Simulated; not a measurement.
# The (211) face of fcc Pb (16-atom slab): surface electronic structure, part 2 of 2

Wanted: the bands by layer, the work function or ionisation potential, and valence spectra of the (211) face of fcc Pb (16-atom slab). Spin–orbit coupling is left out of the bands unless a step names it.

DFT, PBEsol, plane-wave PAW, default files, scalar-relativistic.

So far, work function, upper face (eV): step 3 (relaxing the atoms) 3.84.

### 4. Bands by layer (continued)

Sums over each group's atoms; a table of it gives point samples, which can step over narrow peaks. Table of DOS of the group by E, zero at the Fermi level; 7 of 15 lines; values in states/eV:

| E (eV) | other layers: Pb 6p | other layers: Pb 6s | middle: Pb 6p | middle: Pb 6s | layer 1: Pb 6p | layer 3: Pb 6p | layer 2: Pb 6p |
| --- | --- | --- | --- | --- | --- | --- | --- |
| -18 | 0 | 0 | 0 | 0 | 0 | 0 | 0 |
| -17 | 0.364 | 0.142 | 0.173 | 0.0602 | 0.0274 | 0.0324 | 0.0336 |
| -16 | 0 | 0 | 0 | 0 | 0 | 0 | 0 |
| -15 | 0 | 0 | 0 | 0 | 0 | 0 | 0 |
| -14 | 0 | 0 | 0 | 0 | 0 | 0 | 0 |
| -13 | 0 | 0 | 0 | 0 | 0 | 0 | 0 |
| -12 | 0.00264 | 0.0268 | 8.8e-4 | 0.0192 | 3.9e-4 | 3.8e-4 | 3.7e-4 |
| -11 | 0.386 | 1.16 | 0.205 | 0.411 | 0.0313 | 0.0416 | 0.0350 |
| -10 | 0.783 | 1.53 | 0.337 | 0.748 | 0.0505 | 0.0658 | 0.0635 |
| -9 | 0.925 | 2.34 | 0.417 | 1.02 | 0.0733 | 0.0869 | 0.0941 |
| -8 | 0.904 | 4.59 | 0.398 | 2.28 | 0.0861 | 0.0874 | 0.106 |
| -7 | 0.393 | 5.84 | 0.159 | 2.16 | 0.0624 | 0.0490 | 0.0495 |
| -6 | 0 | 0 | 0 | 0 | 0 | 0 | 0 |
| -5 | 0 | 0 | 0 | 0 | 0 | 0 | 0 |
| -4 | 0.562 | 0.0185 | 0.434 | 0.00536 | 0.0253 | 0.0468 | 0.0267 |
| -3 | 3.31 | 0.183 | 1.62 | 0.0938 | 0.231 | 0.335 | 0.287 |
| -2 | 6.33 | 0.704 | 2.56 | 0.428 | 0.703 | 0.711 | 0.767 |
| -1 | 3.83 | 0.612 | 1.32 | 0.248 | 0.606 | 0.467 | 0.513 |
| 0 | 3.58 | 0.439 | 1.68 | 0.160 | 0.531 | 0.452 | 0.432 |
| 1 | 4.68 | 0.429 | 2.21 | 0.195 | 0.738 | 0.618 | 0.613 |
| 2 | 6.47 | 0.309 | 2.84 | 0.153 | 0.729 | 0.698 | 0.781 |
| 3 | 6.20 | 0.202 | 2.47 | 0.107 | 0.760 | 0.637 | 0.700 |

Simulated valence spectra by photon energy, shown to 13 eV, since a deeper line would dwarf them at some energies; the 100 % can be that line's tail at the edge; this run's widths, added to any smearing of the DOS itself: Gaussian 0.45 eV, Lorentzian 0.2 eV plus 0.05 an eV of depth. Table of intensity by binding energy, zero at the Fermi level; values in % of the maximum within 13 eV:

| binding energy (eV) | 21.2 eV | 60 eV | 1486.7 eV | 9251.7 eV |
| --- | --- | --- | --- | --- |
| -1.0 | 2.70 | 5.38 | 6.66 | 3.63 |
| -0.5 | 6.52 | 6.39 | 9.27 | 6.21 |
| 0.0 | 38.5 | 12.9 | 28.9 | 26.9 |
| 0.5 | 73.8 | 20.1 | 51.4 | 50.9 |
| 1.0 | 72.6 | 20.2 | 51.3 | 50.6 |
| 1.5 | 77.9 | 21.4 | 55.1 | 54.5 |
| 2.0 | 98.6 | 25.3 | 66.6 | 66.0 |
| 2.5 | 88.5 | 23.3 | 59.6 | 57.9 |
| 3.0 | 57.8 | 18.2 | 41.6 | 38.3 |
| 3.5 | 33.5 | 14.3 | 28.3 | 24.0 |
| 4.0 | 15.4 | 11.9 | 19.1 | 13.8 |
| 4.5 | 5.65 | 11.1 | 15.0 | 9.02 |
| 5.0 | 3.49 | 11.7 | 15.6 | 9.14 |
| 5.5 | 3.37 | 12.7 | 18.3 | 11.7 |
| 6.0 | 4.90 | 14.1 | 25.6 | 19.7 |
| 6.5 | 12.1 | 16.9 | 52.4 | 51.3 |
| 7.0 | 23.5 | 20.9 | 88.2 | 93.6 |
| 7.5 | 27.8 | 24.0 | 95.2 | 99.7 |
| 8.0 | 28.8 | 26.5 | 92.9 | 94.6 |
| 8.5 | 26.7 | 28.3 | 82.8 | 80.0 |
| 9.0 | 23.4 | 30.1 | 72.7 | 65.4 |
| 9.5 | 20.5 | 32.7 | 67.4 | 56.2 |
| 10.0 | 17.3 | 36.2 | 64.6 | 49.4 |
| 10.5 | 13.7 | 40.7 | 63.6 | 43.9 |
| 11.0 | 8.90 | 46.6 | 64.0 | 38.8 |
| 11.5 | - | 54.5 | 65.4 | 33.1 |
| 12.0 | - | 65.4 | 70.1 | 28.9 |
| 12.5 | - | 80.8 | 82.2 | 30.1 |

Maxima picked by a test of local sharpness, so broad peaks and shoulders can be missing; peaks within 0.45 eV of a curve's cut are left out. Valence peaks, by row:

| photon energy (eV) | binding energy (eV) | height (% of the maximum within 13 eV) | main shell | its share (%) |
| --- | --- | --- | --- | --- |
| 21.2 | 7.95 | 28.83 | Pb 6s | 52.27 |
| 21.2 | 2.1 | 100 | Pb 6p | 97.53 |
| 21.2 | 0.7 | 76.02 | Pb 6p | 96.81 |
| 60 | 16.9 | 4843 | Pb 5d | 99.99 |
| 60 | 2.1 | 25.53 | Pb 6p | 60.55 |
| 60 | 0.7 | 20.64 | Pb 6p | 60.32 |
| 1487 | 16.9 | 4757 | Pb 5d | 99.96 |
| 1487 | 7.55 | 95.26 | Pb 6s | 72.82 |
| 1487 | 2.1 | 67.15 | Pb 6p | 69.45 |
| 1487 | 0.7 | 53.08 | Pb 6p | 65.25 |
| 9252 | 16.9 | 1572 | Pb 5d | 99.86 |
| 9252 | 7.4 | 100 | Pb 6s | 87.98 |
| 9252 | 2.1 | 66.46 | Pb 6p | 74.83 |
| 9252 | 0.7 | 52.68 | Pb 6p | 69.8 |

The planar mean, electrostatic potential oscillates, so the rows of the table below give means over windows of 1.02 Å about each position, cut where the curve ends. Its maxima inside the range that stand out by 2 % of the span (Å: eV): 8.2: -5.94, 9.2: -5.12, 10.1: -4.91, 11.1: -4.92, 12.1: -4.74, 13.1: -4.77, 14.1: -4.80, 15.0: -4.80, 16.0: -4.77, 17.1: -4.74, 18.1: -4.92, 19.1: -4.91, 20.0: -5.12, 21.0: -5.94. Its first 14 minima: 7.7: -6.54, 8.6: -6.61, 9.6: -6.08, 10.5: -6.24, 11.5: -6.07, 12.5: -6.05, 13.6: -6.07, 14.6: -6.07, 15.6: -6.07, 16.6: -6.05, 17.6: -6.07, 18.7: -6.24, 19.5: -6.08, 20.6: -6.61.

From the Fermi level. Table of planar mean, electrostatic potential by z; means over each step:

z (Å), planar mean, electrostatic potential (eV) and a bar from the least value:
```
     0.51       3.85 ##############################
     1.53       3.85 ##############################
     2.55       3.85 ##############################
     3.57       3.84 ##############################
     4.59       3.81 ##############################
     5.61       3.45 #############################
     6.63      -0.21 ##################
     7.65      -5.63 ##
     8.67      -6.00 #
     9.69      -5.52 ##
    10.71      -5.64 ##
    11.73      -5.43 ###
    12.75      -5.42 ###
    13.77      -5.43 ###
    14.79      -5.43 ###
    15.81      -5.43 ###
    16.83      -5.41 ###
    17.85      -5.53 ##
    18.87      -5.63 ##
    19.89      -5.67 ##
    20.91      -6.31 
    21.93      -3.90 #######
    22.95       1.99 #########################
    23.97       3.71 ##############################
    24.99       3.83 ##############################
    26.01       3.85 ##############################
    27.03       3.85 ##############################
    28.05       3.85 ##############################
```

Table of broadened DOS, unweighted empty DOS by E, zero at the Fermi level; read off at these points:

| E (eV) | broadened DOS, unweighted empty DOS (states/eV/cell) |
| --- | --- |
| -0.93 | 5.9e-5 |
| -0.72 | 0.00265 |
| -0.53 | 0.0521 |
| -0.33 | 0.469 |
| -0.23 | 1.07 |
| -0.03 | 3.38 |
| 0.17 | 6.31 |
| 0.38 | 8.42 |
| 0.57 | 9.50 |
| 0.78 | 9.90 |
| 0.97 | 10.1 |
| 1.07 | 10.3 |
| 1.27 | 10.5 |
| 1.48 | 10.8 |
| 1.68 | 11.3 |
| 1.88 | 12.0 |
| 2.08 | 12.7 |
| 2.27 | 12.7 |
| 2.38 | 12.6 |
| 2.58 | 12.5 |
| 2.77 | 12.6 |
| 2.98 | 12.4 |

Recipe: projected DOS times atomic cross section and asymmetry factor (linear light, 10° from the polarisation), occupied states only, Fermi edge at 77 K, a Lorentzian width of 0.2 eV growing by 0.05 eV per eV of binding energy, and a resolution of 0.45 eV. Each atom is damped by exp[−depth/(λ cos θ)], θ = 30° from the normal, λ from the universal curve. Curves are cut 10 eV under the photon energy, above any shell that the free atom's threshold puts out of reach, or at the lower edge of the window: 11.2 eV at 21.2 eV, 19.1 eV at 60 eV, 19.1 eV at 1486.7 eV and 19.1 eV at 9251.7 eV. Matrix elements of the solid and inelastic losses aren't modelled, nor non-dipole terms, which matter above 3 keV.

Share of each shell in the spectrum's area (%), by photon energy:

| shell | 21.2 eV | 60 eV | 1486.7 eV | 9251.7 eV |
| --- | --- | --- | --- | --- |
| Pb 6s | 15.2 | 0.1 | 2.9 | 9.8 |
| Pb 6p | 84.8 | 0.6 | 1.8 | 5.1 |
| Pb 5d | 0.0 | 99.3 | 95.4 | 85.2 |

Cross sections used, in Mb an electron:

| shell | 21.2 eV | 60 eV | 1486.7 eV | 9251.7 eV |
| --- | --- | --- | --- | --- |
| Pb 6s | 0.31 | 0.020 | 4.9e-4 | 2.0e-5 |
| Pb 6p | 0.99 | 0.053 | 2.8e-4 | 9.6e-6 |
| Pb 5d | - | 2.6 | 0.0037 | 4.3e-5 |

Regions along c: top from 19.6 to 25.9 Å, middle from 12.3 to 16.9 Å.

States with weight above 0.08 nearest the zero at (½,0) of the zone, within the window kept, -8.0 to 3.9 eV (levels that the program groups as degenerate share a row):

| E (eV) | weight, total | weight, top | weight, middle |
| --- | --- | --- | --- |
| -2.09 | 2.00 | 0.60 | 0.51 |
| -1.40 | 2.00 | 0.42 | 0.59 |
| 0.14 | 2.00 | 0.36 | 0.73 |
| 0.45 | 2.00 | 0.29 | 0.62 |
| 0.86 | 2.00 | 0.39 | 0.65 |
| 1.03 | 2.00 | 0.59 | 0.26 |
| 1.56 | 2.00 | 0.31 | 0.56 |
| 1.93 | 2.00 | 0.34 | 0.41 |
| 2.05 | 2.00 | 0.28 | 1.00 |
| 2.10 | 2.00 | 0.47 | 0.62 |

States with weight above 0.08 nearest the zero at Γ of the zone, within the window kept, -8.0 to 3.9 eV (levels that the program groups as degenerate share a row):

| E (eV) | weight, total | weight, top | weight, middle |
| --- | --- | --- | --- |
| -1.52 | 1.00 | 0.09 | 0.37 |
| -1.48 | 1.00 | 0.08 | 0.41 |
| -1.34 | 1.00 | 0.21 | 0.18 |
| -1.22 | 1.00 | 0.16 | 0.19 |
| -1.13 | 1.00 | 0.20 | 0.33 |
| -0.96 | 1.00 | 0.24 | 0.30 |
| -0.44 | 1.00 | 0.29 | 0.23 |
| 0.38 | 1.00 | 0.25 | 0.26 |
| 0.51 | 1.00 | 0.27 | 0.24 |
| 1.04 | 1.00 | 0.25 | 0.24 |

States with weight above 0.08 nearest the zero at (0,½) of the zone, within the window kept, -8.0 to 3.9 eV (levels that the program groups as degenerate share a row):

| E (eV) | weight, total | weight, top | weight, middle |
| --- | --- | --- | --- |
| -2.09 | 1.00 | 0.17 | 0.36 |
| -1.89 | 1.00 | 0.25 | 0.21 |
| -0.97 | 1.00 | 0.25 | 0.17 |
| -0.78 | 1.00 | 0.26 | 0.26 |
| -0.66 | 1.00 | 0.23 | 0.22 |
| -0.58 | 1.00 | 0.18 | 0.26 |
| 0.62 | 1.00 | 0.24 | 0.26 |
| 0.76 | 1.00 | 0.21 | 0.28 |
| 0.85 | 1.00 | 0.27 | 0.27 |
| 1.16 | 1.00 | 0.25 | 0.21 |

States with weight above 0.08 nearest the zero at (½,½) of the zone, within the window kept, -8.0 to 3.9 eV (levels that the program groups as degenerate share a row):

| E (eV) | weight, total | weight, top | weight, middle |
| --- | --- | --- | --- |
| -1.73 | 2.00 | 0.34 | 0.25 |
| -1.56 | 2.00 | 0.40 | 0.44 |
| -1.48 | 2.00 | 0.46 | 0.71 |
| -0.88 | 2.00 | 0.39 | 0.65 |
| -0.26 | 2.00 | 0.35 | 0.40 |
| 0.37 | 2.00 | 0.28 | 1.05 |
| 0.55 | 2.00 | 0.44 | 0.33 |
| 1.10 | 2.00 | 0.39 | 0.48 |
| 1.22 | 2.00 | 0.45 | 0.54 |
| 1.50 | 2.00 | 0.51 | 0.40 |

The largest force component on a free atom is 0.028 eV/Å, so the atoms are at rest for these settings too. At the Fermi level the DOS is 7.48 states/eV a cell, and on the broadened curves Pb 6p holds 88 % of the total there.

### 5. Summary of results

```yaml
work_function: 3.85 eV
```

The Fermi level of the (211) face of fcc Pb (16-atom slab) lies 3.85 eV below the vacuum. Only the strongest levels a point were stored, too few to count surface states. At 21.2 eV the valence spectrum has its highest listed peaks within 10.8 eV at 0.7 eV (Pb 6p), 2.1 eV (Pb 6p) and 8.0 eV (Pb 6s). At 1486.7 eV the valence spectrum has its highest listed peaks within 13 eV at 0.7 eV (Pb 6p), 2.1 eV (Pb 6p) and 7.5 eV (Pb 6s), and the deeper Pb 5d line at 16.9 eV is higher still (without the spin–orbit splitting that a measurement shows). The shell named is the one with most of the intensity, cross sections included, not always the one with most states there. Semilocal functionals put filled localised shells such as Pb 5d too near the top of the filled states. Spin–orbit coupling is left out, which matters for the heavy atoms here.

What the underlying runs cost (PBEsol, Pb, cutoff 420 eV), all on 4 threads of Arm Neoverse V1, shared host:

| run | atoms | k-mesh | wall time |
| --- | --- | --- | --- |
| SCF | 1 | 8×8×8 | 0.4 s |
| relaxation of atoms | 16 | 12×12×1 | 6.9 min |
| SCF, states at listed k-points, fields at the nuclei and DOS | 16 | 14×14×1 | 5.3 min |

[Logs are printed without paths, hosts, clocks, repeated set-up lines and the standing remarks that a program may print on its own settings, such as how far it seeks lower states.]

[Hosts, paths, dates, database ids (printed as entryN), source tags and the programs' standing remarks are cut or masked in the printed files.]

[Maps of the electrostatic potential energy from the program leave out the sawtooth potential of an applied field or a dipole correction, so their vacuum need not be flat; work functions include it.]
